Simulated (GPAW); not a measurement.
## Energy-loss spectra of HfB2 at finite momentum

Wanted: the plasmon energy of HfB2 and how it moves with q.

Method: DFT, PBE, plane-wave PAW (GPAW data sets), scalar-relativistic, RPA, finite momentum transfer, in GPAW 26.7.0.

### Step 1. The starting structure

Symmetry: P6/mmm, No. 191, hexagonal system. The conventional cell has a = 3.140 Å, b = 3.140 Å, c = 3.480 Å, α = 90.00°, β = 90.00°, γ = 120.00°. Nearest to Hf lie 12 B at 2.51 Å. Nearest to B lie 3 B at 1.81 Å and 6 Hf at 2.51 Å. Farther neighbours are not listed.

As a file:

```
Hf B
1.0
     3.14000    0.00000    0.00000
    -1.57000    2.71932    0.00000
     0.00000    0.00000    3.48000
Hf B
1 2
Direct
  0.00000 0.00000 0.00000
  0.66667 0.33333 0.50000
  0.33333 0.66667 0.50000
```

### Step 2. Bands for the response

At the fixed density, many empty bands are solved on the mesh of the response, since the spectrum sums over them.

This step: DFT, PBE, plane-wave PAW (GPAW data sets), scalar-relativistic, bands at fixed density (GPAW 26.7.0).

The input, nscf.py:

```python
from ase.dft.bandgap import bandgap
from gpaw import GPAW, FermiDirac

calc = GPAW('gs.gpw').fixed_density(kpts={'size': (18, 18, 13), 'gamma': True}, nbands=39, convergence={'bands': 33},
                                    occupations=FermiDirac(0.05), txt='nscf.txt')
print('gap (eV)', bandgap(calc, output=None)[0])
print('direct gap (eV)', bandgap(calc, direct=True, output=None)[0])
print('top band over the Fermi level (eV)', min(calc.get_eigenvalues(kpt=k)[32] for k in range(len(calc.get_ibz_k_points()))) - calc.get_fermi_level())
calc.write('full.gpw', mode='all')
```

Started as:

```sh
$ OMP_NUM_THREADS=1 python nscf.py
```

Numbers of over 12 decimals in the logs are rounded to 6 here.

The program printed:

```text
Diagonalizing LCAO Hamiltonian
Converting LCAO to pw mode
convergence criteria:
- Maximum integral of absolute [eigenst]ate change: 4e-08 eV^2 / valence electron
maximum number of iterations: 150

SCF iterations
|iter     |      energy | eigst |  dens |
|iter:   1||             | +3.28 |       |
|iter:   2||             | +1.60 |       |
|iter:   3||             | +0.61 |       |
[...]
|iter:  13||             | -6.60 |       |
|iter:  14||             | -7.26 |       |
|iter:  15||             | -7.88c|       |
SCF steps: 15
  __  _  _
 | _ |_)|_||  |
 |__||  | ||/\| - 26.7.0

Versions:
  Python: 3.12.14
  ASE:    3.29.0
  Numpy:  2.5.5
  Scipy:  1.18.1
  Libxc:  7.0.0

Input parameters:
  mode=PW(ecut=500.0),
  convergence={'bands': 33},
  gpts=array([18, 18, 18]),
  kpts=MonkhorstPack(size=(18, 18, 13), gamma=True),
  maxiter=150,
  nbands=39,
  occupations=Occupations(name='fermi-dirac', width=0.05, fixmagmom=False),
  parallel={},
  xc=XC(name='PBE')

--- standard output ---
gap (eV) 0.0
direct gap (eV) 0.0
top band over the Fermi level (eV) 34.292376
```

It took 4 min on 1 thread of Arm Neoverse V1, shared host; peak memory 0.31 GiB.

### Step 3. Loss at finite momentum

At finite momentum transfer the loss function −Im 1/ε shows plasmons and single-particle transitions.

This step: DFT, PBE, plane-wave PAW (GPAW data sets), scalar-relativistic, RPA, finite momentum transfer (GPAW 26.7.0).

The input, eels.py:

```python
import numpy as np
from gpaw.response.df import DielectricFunction

df = DielectricFunction('full.gpw', frequencies={'type': 'nonlinear', 'domega0': 0.03, 'omega2': 8},
                        ecut=50,
                        eta=0.15,
                        nbands=33,
                        txt='df.txt')
for i, q_c in enumerate([[0.0555555556, 0.0000000000, 0.0000000000], [0.1666666667, 0.0000000000, 0.0000000000], [0.2222222222, 0.0000000000, 0.0000000000], [0.2777777778, 0.0000000000, 0.0000000000], [0.3333333333, 0.0000000000, 0.0000000000], [0.4444444444, 0.0000000000, 0.0000000000]]):
    df.get_eels_spectrum(xc='RPA', q_c=np.array(q_c), filename=f'eels_{i}.csv')
```

Started as:

```sh
$ OMP_NUM_THREADS=1 python eels.py
```

The program printed:

```text
Using integrator: PointIntegrator
NonLinearFrequencyDescriptor(from 0.000 to 101.651 eV, 542 points)
Nonperiodic BCs:  [False False False]
Using integrator: PointIntegrator
NonLinearFrequencyDescriptor(from 0.000 to 101.651 eV, 542 points)
Nonperiodic BCs:  [False False False]
Using integrator: PointIntegrator

Calculating chi0 body with:
    Ground state adapter containing:
    Number of spins: 1
    Number of kpoints: 4212
    Number of irreducible kpoints: 259
    Number of completely occupied states: 8
    Number of partially occupied states: 10

    Linear response parametrization:
    q_c: [0.0555555556, 0.0, 0.0]
    Number of frequency points: 542
    Planewave cutoff: 50.0
    Number of bands: 33
    Number of planewaves: 23
    Broadening (eta): 0.15

Integrating chi0 body.

Symmetries of q_c:
    Direct symmetries (Uq -> q): 4
    Indirect symmetries (TUq -> q): 0
In total 4 allowed symmetries.

1197 groups of equivalent kpoints. 71.581197% reduction.

Integral kind: spectral function
```

Wall time 4.8 min (1 thread); peak memory 0.25 GiB.

This step gave:

| Item | Value |
| --- | --- |
| centre of weight of the strongest loss peak in the window | 23.38 eV |

The loss function −Im 1/ε(q,E) has structure finer than the step of the table below, so its rows give means over 2 eV, whole bins alone (the curve runs from 0 to 34.1 eV). Peaks (eV: height): q = 0.13 Å⁻¹ 24.0: 3.62; q = 0.39 Å⁻¹ 24.2: 3.29; q = 0.51 Å⁻¹ 24.5: 3.00; q = 0.64 Å⁻¹ 24.3: 2.74; q = 0.77 Å⁻¹ 24.7: 2.49.

The momentum lies along (0.87, 0.50, 0.00); shown as far as the bands summed reach, 34 eV; sum at mesh points, not converged in k. Table of loss function −Im 1/ε(q,E) by energy loss; means over each step:

```tsv
energy loss (eV)	q = 0.13 Å⁻¹	q = 0.39 Å⁻¹	q = 0.51 Å⁻¹	q = 0.64 Å⁻¹	q = 0.77 Å⁻¹	q = 1.03 Å⁻¹
2	0.0449	0.0235	0.0185	0.0163	0.0158	0.0142
4	0.0909	0.0768	0.0623	0.0518	0.0453	0.0394
6	0.121	0.120	0.116	0.105	0.0949	0.0835
8	0.129	0.142	0.149	0.151	0.144	0.135
10	0.130	0.143	0.157	0.178	0.200	0.207
12	0.156	0.179	0.192	0.201	0.207	0.230
14	0.235	0.240	0.247	0.258	0.272	0.282
16	0.363	0.367	0.366	0.365	0.358	0.351
18	0.626	0.616	0.607	0.588	0.560	0.482
20	1.28	1.15	1.07	0.986	0.903	0.698
22	2.62	2.28	1.97	1.65	1.38	1.05
24	3.27	3.04	2.79	2.55	2.24	1.58
26	1.52	1.71	1.88	1.94	1.91	1.54
28	0.606	0.719	0.888	1.02	1.16	1.25
30	0.279	0.330	0.405	0.492	0.615	0.908
32	0.365	0.392	0.418	0.452	0.503	0.676
```

### Step 4. Summary of results

* centre of weight of the strongest loss peak in the window (loss at finite momentum, q = 0.13 per Å): 23.4 eV

In words: At q = 0.13 Å⁻¹ the loss function has distinct maxima near 24.1 eV. Loss at finite momentum: the centre of weight of the main loss peak, taken over the points above half height, moves from 23.4 eV at q = 0.13 Å⁻¹ to 25.4 eV at 1.03 Å⁻¹. Heights and fine structure depend on the k-mesh and the broadening typed. Spin-orbit coupling is left out although heavy atoms are present. The window ends at 34 eV, and stronger loss can lie above it. 

[Machine, clock and banner lines and Python warnings are left out of the logs.]

[Logs are printed without paths, hosts, clocks, repeated set-up lines and the standing remarks that a program may print on its own settings, such as how far it seeks lower states.]

[Hosts, paths, dates, database ids (printed as entryN), source tags and the programs' standing remarks are cut or masked in the printed files.]
